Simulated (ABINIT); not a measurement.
# BN (P6_3mc): G0W0 with ABINIT, start to end, part 2 of 3

Wanted: ground state, empty states, screening and self-energy for BN (P6_3mc).

ABINIT 10.8.3; PBE and many-body steps on it, plane waves. Known limits of the many-body steps: not at the basis limit; coarse k mesh.

So far. Step 2 (Ground state): The gap is indirect, with the least direct gap 3.13 eV higher.

The database entry behind the starting cell has ideal inner coordinates that were not refined, so it need not match the best structure at ambient conditions.

## 3. Bands along the symmetry lines

Level of this step: DFT, PBE, plane waves, norm-conserving pseudopotentials (ABINIT).

Levels along a band path, at the cheap level, show where the edges lie and whether the meshes to come will hold them.

File run.abi:

```
acell 3*1.0 Angstrom
rprim 
  2.536000000002 -0.000000000000 0.000000000000
  -1.268000000000 2.196240423999 0.000000000000
  0.000000000000 0.000000000000 4.199000000000
ntypat 2
znucl 5 7
natom 4
typat 1 1 2 2
xred 
  0.666666666667 0.333333333333 0.000000000000
  0.333333333333 0.666666666667 0.500000000000
  0.666666666667 0.333333333333 0.375000000000
  0.333333333333 0.666666666667 0.875000000000
pp_dirpath "pseudos"
pseudos "B.upf, N.upf"
ecut 36
iscf -2
irdden 1
kptopt 0
nkpt 75
kpt 
  0.00000000 0.00000000 0.00000000
  0.06250000 0.00000000 0.00000000
  0.12500000 0.00000000 0.00000000
  0.18750000 0.00000000 0.00000000
  0.25000000 0.00000000 0.00000000
  0.31250000 0.00000000 0.00000000
  0.37500000 0.00000000 0.00000000
  0.43750000 0.00000000 0.00000000
  0.50000000 0.00000000 0.00000000
  0.47916667 0.04166667 0.00000000
  0.45833333 0.08333333 0.00000000
  0.43750000 0.12500000 0.00000000
  0.41666666 0.16666666 0.00000000
  0.39583333 0.20833333 0.00000000
  0.37500000 0.25000000 0.00000000
  0.35416666 0.29166666 0.00000000
  0.33333333 0.33333333 0.00000000
  0.29166666 0.29166666 0.00000000
  0.25000000 0.25000000 0.00000000
  0.20833333 0.20833333 0.00000000
  0.16666666 0.16666666 0.00000000
  0.12500000 0.12500000 0.00000000
  0.08333333 0.08333333 0.00000000
  0.04166667 0.04166667 0.00000000
  0.00000000 0.00000000 0.00000000
  0.00000000 0.00000000 0.06250000
  0.00000000 0.00000000 0.12500000
  0.00000000 0.00000000 0.18750000
  0.00000000 0.00000000 0.25000000
  0.00000000 0.00000000 0.31250000
  0.00000000 0.00000000 0.37500000
  0.00000000 0.00000000 0.43750000
  0.00000000 0.00000000 0.50000000
  0.06250000 0.00000000 0.50000000
  0.12500000 0.00000000 0.50000000
  0.18750000 0.00000000 0.50000000
  0.25000000 0.00000000 0.50000000
  0.31250000 0.00000000 0.50000000
  0.37500000 0.00000000 0.50000000
  0.43750000 0.00000000 0.50000000
  0.50000000 0.00000000 0.50000000
  0.47916667 0.04166667 0.50000000
  0.45833333 0.08333333 0.50000000
  0.43750000 0.12500000 0.50000000
  0.41666666 0.16666666 0.50000000
  0.39583333 0.20833333 0.50000000
  0.37500000 0.25000000 0.50000000
  0.35416666 0.29166666 0.50000000
  0.33333333 0.33333333 0.50000000
  0.29166666 0.29166666 0.50000000
  0.25000000 0.25000000 0.50000000
  0.20833333 0.20833333 0.50000000
  0.16666666 0.16666666 0.50000000
  0.12500000 0.12500000 0.50000000
  0.08333333 0.08333333 0.50000000
  0.04166667 0.04166667 0.50000000
  0.00000000 0.00000000 0.50000000
  0.50000000 0.00000000 0.50000000
  0.50000000 0.00000000 0.43750000
  0.50000000 0.00000000 0.37500000
  0.50000000 0.00000000 0.31250000
  0.50000000 0.00000000 0.25000000
  0.50000000 0.00000000 0.18750000
  0.50000000 0.00000000 0.12500000
  0.50000000 0.00000000 0.06250000
  0.50000000 0.00000000 0.00000000
  0.33333333 0.33333333 0.50000000
  0.33333333 0.33333333 0.43750000
  0.33333333 0.33333333 0.37500000
  0.33333333 0.33333333 0.31250000
  0.33333333 0.33333333 0.25000000
  0.33333333 0.33333333 0.18750000
  0.33333333 0.33333333 0.12500000
  0.33333333 0.33333333 0.06250000
  0.33333333 0.33333333 0.00000000
istwfk *1
nband 19
nbdbuf 6
tolwfr 1e-07
nstep 50
prtwf 0
prtvol 0
indata_prefix "in"
outdata_prefix "out"
tmpdata_prefix "tmp"
```

On the command line:

```
> OMP_NUM_THREADS=1 mpirun -n 4 abinit run.abi > log
```

Numbers of over 12 decimals in the logs are rounded to 6 here.

Log:

```text
.Version 10.8.3 of ABINIT. v10.8.2 released Aug 2026.

 Symmetries : space group P6_3 m c (#186); Bravais hP (primitive hexag.)
[... echo of the input left out ...]
== DATASET  1 ==================================================================
-   mpi_nproc: 4, omp_nthreads: 1 (-1 if OMP is not activated)

--- !DatasetInfo
iteration_state: {dtset: 1, }
dimensions: {natom: 4, nkpt: 75, mband: 19, nsppol: 1, nspinor: 1, nspden: 1, mpw: 1677, }
cutoff_energies: {ecut:  36.0, pawecutdg:  -1.0, }
electrons: {nelect:   1.60000000E+01, charge:   0.00000000E+00, occopt:   1.00000000E+00, tsmear:   1.00000000E-02, }

 Real(R)+Recip(G) space primitive vectors, cartesian coordinates (Bohr,Bohr^-1):
 R(1)=  4.7923455  0.0000000  0.0000000  G(1)=  0.2086661  0.1204734  0.0000000
 R(2)= -2.3961727  4.1502929  0.0000000  G(2)=  0.0000000  0.2409468  0.0000000
 R(3)=  0.0000000  0.0000000  7.9349600  G(3)=  0.0000000  0.0000000  0.1260246
 Unit cell volume ucvol=  1.5782348E+02 bohr^3
 Angles (23,13,12)=  9.00000000E+01  9.00000000E+01  1.20000000E+02 degrees

 getcut: wavevector=  0.0000  0.0000  0.0000  ngfft=  27  27  45
         ecut(hartree)=     36.000   => boxcut(ratio)=   2.01065

--- Pseudopotential description ------------------------------------------------
- B Generated using ONCVPSP code by D. R. Hamann
-  5.00000   3.00000  171031                  znucl, zion, pspdat
12 -101130 1 -1 1534                          pspcod,pspxc,lmax,lloc,mmax
     nproj     2     2
  pspatm : epsatm=    3.38844616
         --- l  ekb(1:nproj) -->
             0    8.382104    1.234201
             1   -3.719492   -0.867526
 pspatm: atomic psp has been read  and splines computed

- N Generated using ONCVPSP code by D. R. Hamann
-  7.00000   5.00000  171031                  znucl, zion, pspdat
12 -101130 1 -1 1058                          pspcod,pspxc,lmax,lloc,mmax
     nproj     2     2
  pspatm : epsatm=    5.20977870
         --- l  ekb(1:nproj) -->
             0    7.494509    0.636305
[...]
pspatm: atomic psp has been read  and splines computed

--------------------------------------------------------------------------------

================================================================================
 prteigrs : about to open file out_EIG
 Non-SCF case, kpt    1 (  0.00000  0.00000  0.00000), residuals and eigenvalues=
  4.44E-08  3.84E-08  5.46E-09  2.04E-08  4.31E-08  2.80E-08  1.71E-08  5.96E-08
  3.20E-08  8.57E-08  6.23E-08  7.31E-08  1.63E-08  4.17E-08  5.29E-08  4.58E-07
[...]
-4.4070E-01 -2.8636E-01 -9.1708E-02  2.3406E-01  2.3406E-01  3.0340E-01
  3.1249E-01  3.1249E-01  6.2503E-01  6.2503E-01  6.3131E-01  6.7115E-01
  7.1650E-01  7.5516E-01  7.5516E-01  9.1224E-01  1.1173E+00  1.1173E+00
  1.1176E+00
 Non-SCF case, kpt    2 (  0.06250  0.00000  0.00000), residuals and eigenvalues=
[...]
1.1677E+00
 Non-SCF case, kpt    3 (  0.12500  0.00000  0.00000), residuals and eigenvalues=
[...]
1.1302E+00
[...]
Non-SCF case, kpt   74 (  0.33333  0.33333  0.06250), residuals and eigenvalues=
[...]
1.0909E+00
 Non-SCF case, kpt   75 (  0.33333  0.33333  0.00000), residuals and eigenvalues=
[...]
1.1240E-01  1.1240E-01  5.0653E-01  8.1192E-01  8.1192E-01  8.2820E-01
  8.4874E-01  8.4874E-01  8.7649E-01  8.7649E-01  1.0790E+00  1.0805E+00
  1.0859E+00

--- !ResultsGS
iteration_state: {dtset: 1, }
comment   : Summary of ground state results
lattice_vectors:
- [  4.7923455,  -0.0000000,   0.0000000, ]
- [ -2.3961727,   4.1502929,   0.0000000, ]
- [  0.0000000,   0.0000000,   7.9349600, ]
lattice_lengths: [   4.79235,    4.79235,    7.93496, ]
lattice_angles: [ 90.000,  90.000, 120.000, ] # degrees, (23, 13, 12)
lattice_volume:   1.5782348E+02
convergence: {deltae:  0.000E+00, res2:  0.000E+00, residm:  9.983E-08, diffor:  0.000E+00, }
etotal    :  -2.68021005E+01
entropy   :   0.00000000E+00
fermie    :   3.12488712E-01
cartesian_stress_tensor: null
pressure_GPa: null
xred      :
- [  6.6667E-01,   3.3333E-01,  -1.9429E-16,  B]
- [  3.3333E-01,   6.6667E-01,   5.0000E-01,  B]
- [  6.6667E-01,   3.3333E-01,   3.7500E-01,  N]
- [  3.3333E-01,   6.6667E-01,   8.7500E-01,  N]
cartesian_forces: null
force_length_stats: {min: null, max: null, mean: null, }

 Integrated electronic density in atomic spheres:
 ------------------------------------------------
 Atom  Sphere_radius  Integrated_density
[...]
================================================================================

 ----iterations are completed or convergence reached----

 Mean square residual over all n,k,spin=   47.139E-09; max=  99.826E-09
 reduced coordinates (array xred) for    4 atoms
[...]
cartesian coordinates (angstrom) at end:
    1      1.268000     0.732080    -0.000000
    2      6.7e-13     1.464160     2.099500
    3      1.268000     0.732080     1.574625
    4      6.7e-13     1.464160     3.674125
 length scales=  1.889726125908  1.889726125908  1.889726125908 bohr
              =  1.000000000000  1.000000000000  1.000000000000 angstroms
 prteigrs : about to open file out_EIG
 Eigenvalues (hartree) for nkpt=  75  k points:
 kpt#   1, nband= 19, wtk=  1.00000, kpt=  0.0000  0.0000  0.0000 (reduced coord)
[...]
kpt#   2, nband= 19, wtk=  1.00000, kpt=  0.0625  0.0000  0.0000 (reduced coord)
[...]
kpt#   3, nband= 19, wtk=  1.00000, kpt=  0.1250  0.0000  0.0000 (reduced coord)
[...]
kpt#  74, nband= 19, wtk=  1.00000, kpt=  0.3333  0.3333  0.0625 (reduced coord)
[...]
1.07573    1.08240    1.09092
 kpt#  75, nband= 19, wtk=  1.00000, kpt=  0.3333  0.3333  0.0000 (reduced coord)
  -0.24329   -0.24329   -0.03009    0.04655    0.04655    0.11007    0.11240    0.11240
   0.50653    0.81192    0.81192    0.82820    0.84874    0.84874    0.87649    0.87649
   1.07901    1.08050    1.08591

== END DATASET(S) ==============================================================
================================================================================

 -outvars: echo values of variables after computation  --------
            nband          19
             nkpt          75
          spgroup         186
 [... the other variables as echoed above ...]

 Calculation completed.
```

Wall time 8.7 s (4 MPI ranks of Arm Neoverse V1, shared host); peak memory 0.26 GiB; 35 s of CPU time.

This step gave:

```yaml
gap: 5.280 eV
k_of_the_valence_top: 0, 0, 0
k_of_the_conduction_bottom: 0.3333, 0.3333, 0
least_direct_gap: 8.413 eV
```

The gap is 5.280 eV, as in the run before at this level.

The electronic bands at the labelled points (eV, zero at the top of the highest filled band; v1 is the highest filled band, c1 the lowest empty one):

```csv
point,v4,v3,v2,v1,c1,c2,c3,c4
Γ,-2.13,-0.25,0.00,0.00,8.50,8.50,8.68,9.76
halfway,-3.84,-3.77,-1.61,-1.16,7.44,9.48,10.25,11.16
M,-6.95,-5.03,-4.43,-2.14,6.86,8.07,10.79,11.69
halfway,-6.57,-6.52,-4.62,-3.63,6.48,9.53,11.87,13.26
K,-7.24,-5.51,-5.44,-5.44,5.28,13.59,13.59,14.03
halfway,-5.72,-3.65,-2.21,-1.95,8.51,9.09,10.41,11.74
Γ,-2.13,-0.25,0.00,0.00,8.50,8.50,8.68,9.76
halfway,-1.87,-1.87,-0.38,-0.38,8.95,8.95,9.33,9.74
A,-1.18,-1.18,-1.18,-1.18,9.68,9.68,10.07,10.07
halfway,-4.11,-4.11,-2.69,-2.69,8.05,8.05,11.45,11.45
L,-3.81,-3.81,-3.59,-3.59,6.71,6.71,10.20,10.20
halfway,-5.79,-5.79,-3.21,-3.21,8.11,8.11,11.13,11.13
H,-7.81,-7.81,-3.05,-3.05,9.46,9.46,10.30,10.30
halfway,-4.35,-4.35,-3.49,-3.49,8.98,8.98,10.91,10.91
A,-1.18,-1.18,-1.18,-1.18,9.68,9.68,10.07,10.07
jump to L,-3.81,-3.81,-3.59,-3.59,6.71,6.71,10.20,10.20
halfway,-5.51,-4.70,-3.52,-2.70,6.95,6.99,11.18,11.90
M,-6.95,-5.03,-4.43,-2.14,6.86,8.07,10.79,11.69
jump to H,-7.81,-7.81,-3.05,-3.05,9.46,9.46,10.30,10.30
halfway,-8.26,-6.33,-4.07,-4.07,6.86,11.06,11.06,13.24
K,-7.24,-5.51,-5.44,-5.44,5.28,13.59,13.59,14.03
```

## 4. Empty states on the mesh, 6×6×4 mesh, 609 bands

The sums over transitions need many empty states on a uniform mesh; this step solves for them.

File run.abi:

```
acell 3*1.0 Angstrom
rprim 
  2.536000000002 -0.000000000000 0.000000000000
  -1.268000000000 2.196240423999 0.000000000000
  0.000000000000 0.000000000000 4.199000000000
ntypat 2
znucl 5 7
natom 4
typat 1 1 2 2
xred 
  0.666666666667 0.333333333333 0.000000000000
  0.333333333333 0.666666666667 0.500000000000
  0.666666666667 0.333333333333 0.375000000000
  0.333333333333 0.666666666667 0.875000000000
pp_dirpath "pseudos"
pseudos "B.upf, N.upf"
ecut 36
ngkpt 6 6 4
nshiftk 1
shiftk 0 0 0
kptopt 1
chksymbreak 0
irdden 1
istwfk *1
nband 609
prtvol 0
optdriver 6
gwr_task "HDIAGO"
paral_kgb 0
occopt 1
indata_prefix "in"
outdata_prefix "out"
tmpdata_prefix "tmp"
```

Log:

```text
[banner, memory and clock lines left out]
.Version 10.8.3 of ABINIT. v10.8.2 released Aug 2026.

 Symmetries : space group P6_3 m c (#186); Bravais hP (primitive hexag.)
[... echo of the input left out ...]
== DATASET  1 ==================================================================
-   mpi_nproc: 4, omp_nthreads: 1 (-1 if OMP is not activated)

--- !DatasetInfo
iteration_state: {dtset: 1, }
dimensions: {natom: 4, nkpt: 21, mband: 609, nsppol: 1, nspinor: 1, nspden: 1, mpw: 1677, }
cutoff_energies: {ecut:  36.0, pawecutdg:  -1.0, }
electrons: {nelect:   1.60000000E+01, charge:   0.00000000E+00, occopt:   1.00000000E+00, tsmear:   1.00000000E-02, }

.Using double precision arithmetic; gwpc =  8

- Reading GS density from: in_DEN

--- Pseudopotential description ------------------------------------------------
- B Generated using ONCVPSP code by D. R. Hamann
-  5.00000   3.00000  171031                  znucl, zion, pspdat
12 -101130 1 -1 1534                          pspcod,pspxc,lmax,lloc,mmax
     nproj     2     2
  pspatm : epsatm=    3.38844616
         --- l  ekb(1:nproj) -->
             0    8.382104    1.234201
             1   -3.719492   -0.867526
 pspatm: atomic psp has been read  and splines computed

- N Generated using ONCVPSP code by D. R. Hamann
-  7.00000   5.00000  171031                  znucl, zion, pspdat
12 -101130 1 -1 1058                          pspcod,pspxc,lmax,lloc,mmax
     nproj     2     2
  pspatm : epsatm=    5.20977870
         --- l  ekb(1:nproj) -->
             0    7.494509    0.636305
             1   -4.293905   -1.006988
 pspatm: atomic psp has been read  and splines computed

   2.75143196E+02                                ecore*ucvol(ha*bohr**3)

 Total charge density [el/Bohr^3]
)     Maximum=    5.6293E-01  at reduced coord.    0.4074    0.8148    0.8889
)     Minimum=    7.7201E-03  at reduced coord.    0.6667    0.3333    0.0000
   Integrated=    1.6000E+01

 === KS gaps after direct diagonalization ===
 Indirect band gap semiconductor
 Fundamental gap:     5.280 (eV)
   VBM:     8.503 (eV) at k: [ 0.0000E+00,  0.0000E+00,  0.0000E+00]
   CBM:    13.783 (eV) at k: [ 3.3333E-01,  3.3333E-01,  0.0000E+00]
 Direct gap:         8.451 (eV) at k: [ 1.6667E-01,  0.0000E+00,  0.0000E+00]

== END DATASET(S) ==============================================================

 -outvars: echo values of variables after computation  --------
           etotal      0.0000000000E+00
            nband         609
             nkpt          21
          spgroup         186
 [... the other variables as echoed above ...]

 Calculation completed.
```

Wall time 31 s (4 MPI ranks); peak memory 0.86 GiB.

This step gave:

```yaml
gap: 5.280 eV
k_of_the_valence_top: 0, 0, 0
k_of_the_conduction_bottom: 0.3333, 0.3333, 0
least_direct_gap: 8.451 eV
k_points_computed: 21
lowest_point_of_the_top_converged_band_above_the_valence_top: 474.8995 eV
```

On this mesh the gap is 5.280 eV.

## 5. Screening, 6×6×4 mesh, 417 bands, screening to 466.9 eV

The RPA dielectric matrix is built and inverted for each q.

This step: RPA screening on PBE, plane waves, norm-conserving pseudopotentials.

run.abi: that of step 4 with these lines changed.

```diff
@@ -22,10 +22,11 @@
 chksymbreak 0
-irdden 1
 istwfk *1
-nband 609
-prtvol 0
-optdriver 6
-gwr_task "HDIAGO"
-paral_kgb 0
 occopt 1
+irdwfk 1
+optdriver 3
+nband 417
+ecuteps 17.16
+inclvkb 2
+awtr 1
+symchi 1
 indata_prefix "in"
```

Log:

```text
.Version 10.8.3 of ABINIT. v10.8.2 released Aug 2026.

 Symmetries : space group P6_3 m c (#186); Bravais hP (primitive hexag.)
[... echo of the input left out ...]
== DATASET  1 ==================================================================
-   mpi_nproc: 4, omp_nthreads: 1 (-1 if OMP is not activated)

--- !DatasetInfo
iteration_state: {dtset: 1, }
dimensions: {natom: 4, nkpt: 21, mband: 417, nsppol: 1, nspinor: 1, nspden: 1, mpw: 1677, }
cutoff_energies: {ecut:  36.0, pawecutdg:  -1.0, }
electrons: {nelect:   1.60000000E+01, charge:   0.00000000E+00, occopt:   1.00000000E+00, tsmear:   1.00000000E-02, }

 SCREENING: Calculation of the susceptibility and dielectric matrices

 Based on a program developped by R.W. Godby, V. Olevano, G. Onida, and L. Reining.
 Incorporated in ABINIT by V. Olevano, G.-M. Rignanese, and M. Torrent.
.Using double precision arithmetic ; gwpc =  8

[... cell and pseudopotentials left out ...]
--------------------------------------------------------------------------------

 ==== K-mesh for the wavefunctions ====
 Number of points in the irreducible wedge :    21
[... list of points left out ...]
 Together with 12 symmetry operations and time-reversal symmetry
 yields   144 points in the full Brillouin Zone.

 ==== Q-mesh for the screening function ====
 Number of points in the irreducible wedge :    21
[... list of points left out ...]
 Together with 12 symmetry operations and time-reversal symmetry
 yields   144 points in the full Brillouin Zone.

 setmesh: FFT mesh size selected  =    20x   20x   36
          total number of points  =        14400

 vcoul_init : cutoff-mode = AUXILIARY_FUNCTION
 q-points for optical limit:   1
     1)      0.000010    0.000020    0.000030

- screening: taking advantage of time-reversal symmetry
- Maximum band index for partially occupied states nbvw = 8
- Remaining bands to be divided among processors   nbcw = 409
- Number of bands treated by each node ~102

 Number of electrons calculated from density =   16.0000; Expected =   16.0000
 average of density, n =  0.101379
 r_s =    1.3304
 omega_plasma =   30.7135 [eV]

 calculating chi0 at frequencies [eV] :
  1    0.000000E+00    0.000000E+00
  2    0.000000E+00    3.071353E+01

--------------------------------------------------------------------------------
  q-point number  1        q = ( 0.000000, 0.000000, 0.000000) [r.l.u.]
--------------------------------------------------------------------------------
[... chi0 elements left out ...]
 For q-point:  0.000010 0.000020 0.000030
  dielectric constant =   4.3359
  dielectric constant without local fields =   4.6897

  Average fulfillment of the sum rule on Im[epsilon] for q-point    1 :     99.52  [%]
[... wings left out ...]
  q-point number  2        q = ( 0.166667, 0.000000, 0.000000) [r.l.u.]
--------------------------------------------------------------------------------
[... chi0 elements left out ...]
  Average fulfillment of the sum rule on Im[epsilon] for q-point    2 :    100.75  [%]

 [... 19 further q-points ...]
```

Elapsed: 19 min, on 4 MPI ranks; peak memory 2.9 GiB.

Numbers from this step:

* ε∞ with local fields, on this mesh, along the program's q direction: 4.336
* the same without local fields: 4.690
* plasma frequency: 30.71 eV
* plane waves in the screening matrix: 549

Local fields lower ε∞ by 8 %. On a Γ-centred mesh this coarse the value itself is usually too large, while a short band sum pulls it down.

(Continued in part 3 of 3.)

[Paths, hosts, dates, memory and timing lines, banners, echoed tables and standing remarks are left out of the program output.]

[Logs are printed without paths, hosts, clocks, repeated set-up lines and the standing remarks that a program may print on its own settings, such as how far it seeks lower states.]

[Runs of the session that timed out or met a known fault of the program may be left out.]

[Hosts, paths, dates, database ids (printed as entryN), source tags and the programs' standing remarks are cut or masked in the printed files.]

[G0W0 gaps are taken among the corrected bands and points alone; a level outside them can change the order at an edge.]

[Where the unnamed code stands beside ABINIT at settings called matched, ABINIT's density can come from a denser mesh and the files from another edition; pairs whose starting gaps differed by over 0.03 eV were left out, so agreement reads better than it is.]
